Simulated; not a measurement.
**Al_i (8-fold void) (+3) in a 80-atom cell of Al2O3 (R-3c)**

One charge state (+3) of a self-interstitial in Al2O3 (R-3c), run in a cell of 80 host atoms with 1 Al put in.

Program: an electronic-structure code. Level of theory: plane-wave PAW DFT, PBEsol; relaxation and single points of a defect supercell at fixed charge in a uniform background. Results are calculated unless marked as measured.

## Step 1: The structure

The cell holds 81 atoms: 33 Al and 48 O. Cell: a = 10.280 Å, b = 10.280 Å, c = 10.280 Å, α = 55.3°, β = 55.3°, γ = 55.3°. It derives from Al2O3 (space group R-3c). Nearest the centre at fractional (0.495, 0.496, 0.009): Al81 at 0.00 Å, Al63 at 1.93 Å, Al12 at 1.93 Å, O47 at 1.93 Å, O10 at 1.93 Å, O59 at 1.98 Å, O28 at 1.99 Å, O75 at 2.04 Å. The cell carries charge +3.

Coordinates:

```xyz
81
Lattice="4.7739 2.7562 8.6765 -4.7739 2.7562 8.6765 0.0000 -5.5124 8.6765" Properties=species:S:1:pos:R:3 pbc="T T T"
Al    0.0000    0.0000    8.4326
Al    0.0000    0.0000   11.0896
Al    0.0000    0.0000    1.9252
Al    0.0000    0.0000    4.5822
O     0.9268   -1.3781    5.4228
O     1.6569    0.1136    7.5920
O    -1.6569   -0.1136    5.4228
O     0.7301    1.4917    5.4228
O    -0.7301   -1.4917    7.5920
O    -0.9268    1.3781    7.5920
Al    0.0000   -2.7562   12.7708
Al    0.0000   -2.7562   15.4279
Al    0.0000   -2.7562    6.2634
Al    0.0000   -2.7562    8.9205
O     0.9268   -4.1343    9.7611
O     1.6569   -2.6426   11.9302
O    -1.6569   -2.8698    9.7611
O     0.7301   -1.2645    9.7611
O    -0.7301   -4.2479   11.9302
O    -0.9268   -1.3781   11.9302
Al   -2.3869    1.3781   12.7708
Al   -2.3869    1.3781   15.4279
Al   -2.3869    1.3781    6.2634
Al   -2.3869    1.3781    8.9205
O    -1.4601    0.0000    9.7611
O    -0.7301    1.4917   11.9302
O    -4.0438    1.2645    9.7611
O    -1.6569    2.8698    9.7611
O    -3.1170   -0.1136   11.9302
O    -3.3137    2.7562   11.9302
Al   -2.3869   -1.3781   17.1091
Al   -2.3869   -1.3781   19.7662
Al   -2.3869   -1.3781   10.6017
Al   -2.3869   -1.3781   13.2588
O    -1.4601   -2.7562   14.0994
O    -0.7301   -1.2645   16.2685
O    -4.0438   -1.4917   14.0994
O    -1.6569    0.1136   14.0994
O    -3.1170   -2.8698   16.2685
O    -3.3137    0.0000   16.2685
Al    2.3869    1.3781   12.7708
Al    2.3869    1.3781   15.4279
Al    2.3869    1.3781    6.2634
Al    2.3869    1.3781    8.9205
O     3.3137    0.0000    9.7611
O     4.0438    1.4917   11.9302
O     0.7301    1.2645    9.7611
O     3.1170    2.8698    9.7611
O     1.6569   -0.1136   11.9302
O     1.4601    2.7562   11.9302
Al    2.3869   -1.3781   17.1091
Al    2.3869   -1.3781   19.7662
Al    2.3869   -1.3781   10.6017
Al    2.3869   -1.3781   13.2588
O     3.3137   -2.7562   14.0994
O     4.0438   -1.2645   16.2685
O     0.7301   -1.4917   14.0994
O     3.1170    0.1136   14.0994
O     1.6569   -2.8698   16.2685
O     1.4601    0.0000   16.2685
Al    0.0000    2.7562   17.1091
Al    0.0000    2.7562   19.7662
Al    0.0000    2.7562   10.6017
Al    0.0000    2.7562   13.2588
O     0.9268    1.3781   14.0994
O     1.6569    2.8698   16.2685
O    -1.6569    2.6426   14.0994
O     0.7301    4.2479   14.0994
O    -0.7301    1.2645   16.2685
O    -0.9268    4.1343   16.2685
Al    0.0000    0.0000   21.4474
Al    0.0000    0.0000   24.1045
Al    0.0000    0.0000   14.9400
Al    0.0000    0.0000   17.5970
O     0.9268   -1.3781   18.4376
O     1.6569    0.1136   20.6068
O    -1.6569   -0.1136   18.4376
O     0.7301    1.4917   18.4376
O    -0.7301   -1.4917   20.6068
O    -0.9268    1.3781   20.6068
Al   -0.0052    2.6798    8.6765
```

The host's dielectric constants go in as inputs: (3.30, 3.30, 3.26) for the electrons alone, (9.72, 9.72, 11.81) with the ions, computed on the host (DFPT, PBEsol).

The cell's shortest repeat is 9.5 Å.

## Step 2: Geometry, PBEsol

Each atom starts 0.05 Å or so off its site in a random direction. Forces are taken at one point at (¼, ¼, ¼). The cell holds 3 electrons fewer than the neutral one, with a uniform background that keeps it neutral on the whole.

Input file qp3.relax/input.yaml:

```yaml
crystal:
  lattice:
    - [2.38693371, 1.37809682, 4.33826903]
    - [-2.38693371, 1.37809682, 4.33826903]
    - [0.0, -2.75619364, 4.33826903]
  atoms:
    - { symbol: Al, position: [0.64792089, 0.64792089, 0.64792089] }
    - { symbol: Al, position: [0.85207911, 0.85207911, 0.85207911] }
    - { symbol: Al, position: [0.14792089, 0.14792089, 0.14792089] }
    - { symbol: Al, position: [0.35207911, 0.35207911, 0.35207911] }
    - { symbol: O, position: [0.44414023, 0.05585977, 0.75] }
    - { symbol: O, position: [0.94414023, 0.25, 0.55585977] }
    - { symbol: O, position: [0.05585977, 0.75, 0.44414023] }
    - { symbol: O, position: [0.75, 0.44414023, 0.05585977] }
    - { symbol: O, position: [0.25, 0.55585977, 0.94414023] }
    - { symbol: O, position: [0.55585977, 0.94414023, 0.25] }
  supercell: [2, 2, 2]
  defects:
    - { interstitial: { symbol: Al, position: [0.494839, 0.495925, 0.009237] } }
total_charge: 3
basis:
  ecutwfc: 420
  xc_grid: 2
hamiltonian:
  xc: pbesol
kpoints:
  mp_grid: { grid: [1, 1, 1], shift: [0.25, 0.25, 0.25] }
scf:
  occupations: { method: fixed }
  max_iter: 60
output:
  forces: true
  charged_corrections: { epsilon: [3.3, 3.3, 3.26], static_epsilon: [9.72, 9.72, 11.81] }
relax:
  f_tol: 0.02
  max_steps: 80
  random_displacement: { amplitude: 0.05, seed: 5296 }
checkpoint:
  write: "../qp3.relax.run"
  compress: false
  write_wavefunctions: true
  write_every: 100000
```

Run with:

```console
$ dft run input.yaml --threads 8 --pin off --max-ram 22609MiB --backend cpu --events-out ev --progress --plain --runs-dir out
```

Numbers of over 12 decimals in the logs are rounded to 6 here.

Log:

```text
[... repeated set-up lines and file paths are left out, and long positions are rounded to six places ...]
Engine: dft, aarch64-unknown-linux-gnu
Pseudopotentials: kind: paw
Pseudopotential: Al, paw, valence charge 3, recommended cutoff 420 eV (normal), Al.paw
Pseudopotential: O, paw, valence charge 6, recommended cutoff 420 eV (normal), O.paw
Functional definition: PBEsol
  exchange = pbesol_x
  correlation = pbesol_c
Crystal: 81 atoms, lattice volume = 684.980 Å³
Basis set: ecut = 420 eV, 13367 PW (Γ), exchange–correlation on 144×144×144 points (8 copies of the dense FFT grid, shifted against one another)
Bands: 273, of which v1, the nominal top of the filled ones, is band 192 counted from 1 (191 counted from 0)
Symmetry: 1 space group operations
k-points: 1
Non-local potential: Al, projectors of the file, l = 0: 2, l = 1: 2, l = 2: 1
Non-local potential: O, projectors of the file, l = 0: 2, l = 1: 2, l = 2: 1
PAW form: soft (Blöchl's): semilocal exchange-correlation on the pseudo side does not see the compensation charge
PAW frozen core: Al, regenerated for the run's functional, and the local potential with it (the file was generated under x = pbe(κ = 0.804, μ = 0.219515), c = pbe(β = 0.066725))
PAW frozen core: O, regenerated for the run's functional, and the local potential with it (the file was generated under x = pbe(κ = 0.804, μ = 0.219515), c = pbe(β = 0.066725))
PAW one-centre angular grid: Al, 110 points (default); XC on 64 Gauss nodes
PAW one-centre angular grid: O, 110 points (default); XC on 64 Gauss nodes
Initial density: superposition of atomic densities (neutral atoms scaled as one to the charged cell's electrons: chi_scale 0, normalization atom), corrected by the library's trained network
Initial wavefunctions: pseudopotential atomic-orbital guess
Functional: x = pbesol(κ = 0.804, μ = 0.123457), c = pbesol(β = 0.046)
SCF iter   1: F=—  HF=-44375.727022 eV  |F-HF|=—  |Δ(HF+E_count)|=         —  Δρ=1.14e-2  dr2=3.62e0  ethr=1.77e-3  ⟨swp⟩=5.0  Hψ=887  notcnv=0  defer=79
preconditioner: auto → Resta (q_TF=auto, 2.477 Å⁻¹)  ε∞=3.6  [insulator: Δε(μ)=4.591 eV  Ē_g=17.395 eV  n_scr=174 (ndim 8)  ℏωp=27.8 eV  f_vac=0.000  ε∞_Penn≈3.6]
SCF iter   2: F=—  HF=-44374.765751 eV  |F-HF|=—  |Δ(HF+E_count)|=   9.61e-1  Δρ=5.80e-3  dr2=8.75e-1  ethr=9.43e-4  ⟨swp⟩=3.0  Hψ=285  notcnv=0  defer=79
SCF iter   3: F=—  HF=-44374.501463 eV  |F-HF|=—  |Δ(HF+E_count)|=   2.64e-1  Δρ=2.68e-3  dr2=4.89e-2  ethr=2.28e-4  ⟨swp⟩=4.0  Hψ=585  notcnv=0  defer=79
SCF iter   4: F=—  HF=-44374.486164 eV  |F-HF|=—  |Δ(HF+E_count)|=   1.53e-2  Δρ=1.30e-3  dr2=7.98e-3  ethr=1.27e-5  ⟨swp⟩=3.0  Hψ=428  notcnv=0  defer=79
SCF iter   5: F=—  HF=-44374.484481 eV  |F-HF|=—  |Δ(HF+E_count)|=   1.68e-3  Δρ=4.10e-4  dr2=1.12e-3  ethr=2.08e-6  ⟨swp⟩=2.0  Hψ=391  notcnv=0  defer=79
SCF iter   6: F=—  HF=-44374.484155 eV  |F-HF|=—  |Δ(HF+E_count)|=   3.26e-4  Δρ=1.04e-4  dr2=9.17e-5  ethr=2.92e-7  ⟨swp⟩=2.0  Hψ=385  notcnv=0  defer=79
SCF iter   7: F=-44374.484136 eV  HF=-44374.484141 eV  |F-HF|=4.08e-6  |Δ(HF+E_count)|=   1.47e-5  Δρ=3.35e-5  dr2=7.52e-6  ethr=2.60e-9  ⟨swp⟩=3.0  Hψ=882  notcnv=0
SCF 1 converged in 7 iterations: F = -44374.484136 eV  dr2 = 7.52e-6
  greatest PAW one-centre occupation: 0.867 electrons in one spin orbital (limit 2), on the O atom at site 9 (counted from 0), in its partial waves of l = 0
relax step   1: F+E_penalty+E_count = -44374.48413643 eV  Δ(F+E_penalty+E_count) = +0.000e0 eV  max|allowed force component| = 1.619e1 eV/Å  Δτ_max = 0.0000 Å  (7 SCF iters, dr2 threshold 1.00e-5 eV, accepted)
[... the SCF cycles and remarks between the steps are left out from here to the last step ...]
relax step   2: F+E_penalty+E_count = -44382.69138998 eV  Δ(F+E_penalty+E_count) = -8.207e0 eV  max|allowed force component| = 6.788e0 eV/Å  Δτ_max = 0.1967 Å  (6 SCF iters, dr2 threshold 1.00e-4 eV, accepted)
relax step   3: F+E_penalty+E_count = -44385.87781302 eV  Δ(F+E_penalty+E_count) = -3.186e0 eV  max|allowed force component| = 3.250e-1 eV/Å  Δτ_max = 0.1956 Å  (6 SCF iters, dr2 threshold 1.00e-4 eV, accepted)
relax step   4: F+E_penalty+E_count = -44385.89333055 eV  Δ(F+E_penalty+E_count) = -1.552e-2 eV  max|allowed force component| = 1.312e-2 eV/Å  Δτ_max = 0.0265 Å  (5 SCF iters, dr2 threshold 6.60e-6 eV, accepted)
iter 1 solved again at ethr=1.91e-10 eV; its pass at ethr=3.10e-3 eV (dr2=7.34e-7 eV) is discarded
SCF iter   1: F=—  HF=-44385.893337 eV  |F-HF|=—  |Δ(HF+E_count)|=         —  Δρ=1.18e-5  dr2=7.31e-7  ethr=1.91e-10  ⟨swp⟩=1.0  Hψ=621  notcnv=0  defer=79
SCF iter   2: F=—  HF=-44385.893331 eV  |F-HF|=—  |Δ(HF+E_count)|=   6.02e-6  Δρ=3.90e-6  dr2=1.18e-7  ethr=1.90e-10  ⟨swp⟩=3.0  Hψ=378  notcnv=0  defer=79
SCF iter   3: F=-44385.893331 eV  HF=-44385.893331 eV  |F-HF|=5.63e-9  |Δ(HF+E_count)|=   1.27e-8  Δρ=2.35e-6  dr2=4.49e-8  ethr=2.60e-11  ⟨swp⟩=3.0  Hψ=642  notcnv=0
SCF 5 converged in 3 iterations: F = -44385.893331 eV  dr2 = 4.49e-8
relax step   5: F+E_penalty+E_count = -44385.89333084 eV  Δ(F+E_penalty+E_count) = -2.970e-7 eV  max|allowed force component| = 1.308e-2 eV/Å  Δτ_max = 0.0000 Å  (3 SCF iters, accepted)
NSCF: frozen V_eff on 1 k-points
the band table was solved once a step of the walk had ended and its energy, with any forces and stress, was formed, with the checks that follow a solve (1433 applications of the Hamiltonian). They found nothing against the state; [...]
SCF converged after 3 iterations
Free energy (F): -44385.893331 eV
Harris-Foulkes:  -44385.893331 eV  (|F-HF|=5.63e-9)
Internal energy: -44385.893331 eV  (E = F + TS)
E sigma→0 (E₀):  -44385.893331 eV
Fermi energy:    7.701431 eV
--- Per-component energies (eV) ---
  E_band       = 519.414324
  E_kinetic    = 9424.573852
  E_local      = -15788.813535  (includes V_loc(G=0)·N_el)
  E_nonlocal   = 2616.810144
  E_hartree    = 5837.129735
  E_xc         = -4863.973589
  E_vxc        = -5541.233514  (∫ρ·V_xc dr)
  E_paw        = -22347.478838  (= ΣΔE_a)
  E_vpaw       = -1866.302437  (= ΣTr[D̂ρ^β])
  E_aug_tail   = 0.121180  (compensation charges beyond the density's cutoff)
  E_ewald      = -19266.587687
  E_core_change = 2.325407  (= ΣΔE_core)
  E_smearing   = -0.000000  (= −TS)
  E_closure    = -0.000000  (closes the sum)
  E_deformation_potential = 56.833615  (in the stress; not in F)
  Σ components = -44385.893331   (vs F -44385.893331, Δ=0.00e0)
--- Forces (eV/Å), atoms counted from 1 ---
  atom   1  Al     0.00044130     0.00088694     0.00016244
  atom   2  Al    -0.00081679    -0.00171621     0.00458243
  [... 7 atoms left out ...]
  atom  10  O      0.00784213     0.00621541     0.00150019
  [... 1 atom left out ...]
  atom  12  Al    -0.00354775     0.00190454     0.00843603
  [... 15 atoms left out ...]
  atom  28  O      0.01146495    -0.00235776    -0.00152967
  [... 7 atoms left out ...]
  atom  36  O      0.00351464    -0.01065562     0.00248917
  [... 10 atoms left out ...]
  atom  47  O     -0.00024813     0.00707790     0.00265666
  [... 11 atoms left out ...]
  atom  59  O     -0.00660653     0.00276474     0.00123496
  [... 3 atoms left out ...]
  atom  63  Al    -0.00149943     0.00496396    -0.00602540
  [... 11 atoms left out ...]
  atom  75  O     -0.00678837    -0.00608688    -0.00064638
  [... 5 atoms left out ...]
  atom  81  Al     0.00026889     0.00061463    -0.00400343
  max |Σ_I F_I| component: 6.78e-6 eV/Å
--- Charged-cell corrections in eV (Makov–Payne, q = +3.000 e, ε = [9.720, 9.720, 11.810]) ---
  F (periodic)     = -44385.893331  (uncorrected; the corrections below are reported, never added to it)
  E_corr1          = +2.046970  (monopole, q²α_M/2ε̄L, of the cell on which ε is isotropic)
  F Makov-Payne    = -44383.846361  (F + E_corr1; no measured alignment; for a localised charge, not one spread in a band: unchecked)
  no potential alignment in this run, which stands beside a crystal: run the host's input off dft write-host-input, and read the two finished runs by dft place-levels (neither reads a slab, a wire or a sheet, whose cell leaves a vacuum)
--- Band table (eV) ---
  k-point 0: bands = ["-11.6300", "-10.9837", "-10.6167", "-10.4940", [... 265 left out ...] "20.7189", "20.7955", "20.7957", "20.8272"]
--- Relaxed structure (5 steps of the walk, 5 accepted, 0 SCFs on fresh bases) ---
  F+E_penalty+E_count = -44385.89333084 eV   max|allowed force component| = 1.308e-2 eV/Å
  atoms:
    - { symbol: Al, position: [0.318016, 0.318083, 0.332413] }
    - { symbol: Al, position: [0.424053, 0.426938, 0.428543] }
    [... 7 atoms left out ...]
    - { symbol: O, position: [0.295663, 0.464474, 0.115266] }
    [... 1 atom left out ...]
    - { symbol: Al, position: [0.410527, 0.410730, 0.910714] }
    [... 15 atoms left out ...]
    - { symbol: O, position: [0.384122, 0.703839, 0.035301] }
    [... 7 atoms left out ...]
    - { symbol: O, position: [0.464131, 0.615367, 0.795904] }
    [... 10 atoms left out ...]
    - { symbol: O, position: [0.535003, 0.384471, 0.203720] }
    [... 11 atoms left out ...]
    - { symbol: O, position: [0.614998, 0.296032, 0.964375] }
    [... 3 atoms left out ...]
    - { symbol: Al, position: [0.588688, 0.588968, 0.089021] }
    [... 11 atoms left out ...]
    - { symbol: O, position: [0.703485, 0.535357, 0.884402] }
    [... 5 atoms left out ...]
    - { symbol: Al, position: [0.499560, 0.499958, -0.000186] }
```

Elapsed: 25 s, on 8 threads of Arm Neoverse V2, shared host; peak memory 1.4 GiB; 2.9 min of CPU time.

Relaxation path:

| step | energy less that of the first step (eV) | largest force component (eV/Å) |
| --- | --- | --- |
| 1 | 0.0000 | 16.1904 |
| 2 | -8.2073 | 6.7879 |
| 3 | -11.3937 | 0.3251 |
| 4 | -11.4092 | 0.0131 |
| 5 | -11.4092 | 0.0131 |

The atoms that moved most (Å, from the sites as typed, ahead of the random displacement, the mean shift of all atoms taken out):

| atom | dx | dy | dz | length |
| --- | --- | --- | --- | --- |
| Al12 | 0.000 | -0.001 | -0.395 | 0.395 |
| Al63 | 0.000 | -0.001 | 0.395 | 0.395 |
| Al64 | 0.000 | -0.001 | 0.196 | 0.196 |
| Al11 | 0.000 | -0.001 | -0.196 | 0.196 |
| O36 | 0.010 | -0.148 | 0.009 | 0.149 |
| O75 | -0.123 | -0.083 | -0.009 | 0.148 |
| O28 | 0.132 | -0.066 | -0.009 | 0.148 |
| O59 | -0.133 | 0.064 | 0.009 | 0.148 |

The largest force component ends at 0.0131 eV/Å, within the tolerance of 0.02 eV/Å. The energy fell by 11.41 eV, counted from the randomly displaced start.

Neighbours of Al81 at the end:

| atom | distance (Å) |
| --- | --- |
| O47 | 1.866 |
| O75 | 1.866 |
| O28 | 1.866 |
| O36 | 1.866 |
| O10 | 1.866 |
| O59 | 1.866 |
| Al63 | 2.320 |
| Al12 | 2.320 |

(Part 1 of 2 ends here.)

[Logs are printed without paths, hosts, clocks, repeated set-up lines and the standing remarks that a program may print on its own settings, such as how far it seeks lower states.]

[Hosts, paths, dates, database ids (printed as entryN), source tags and the programs' standing remarks are cut or masked in the printed files.]

[A defect's name tells the site on which it was built; relaxed atoms can leave that site.]

[For some hosts the program warned that the k-mesh of the response run may be too coarse for force constants and the static dielectric constant; such warnings are not shown here.]
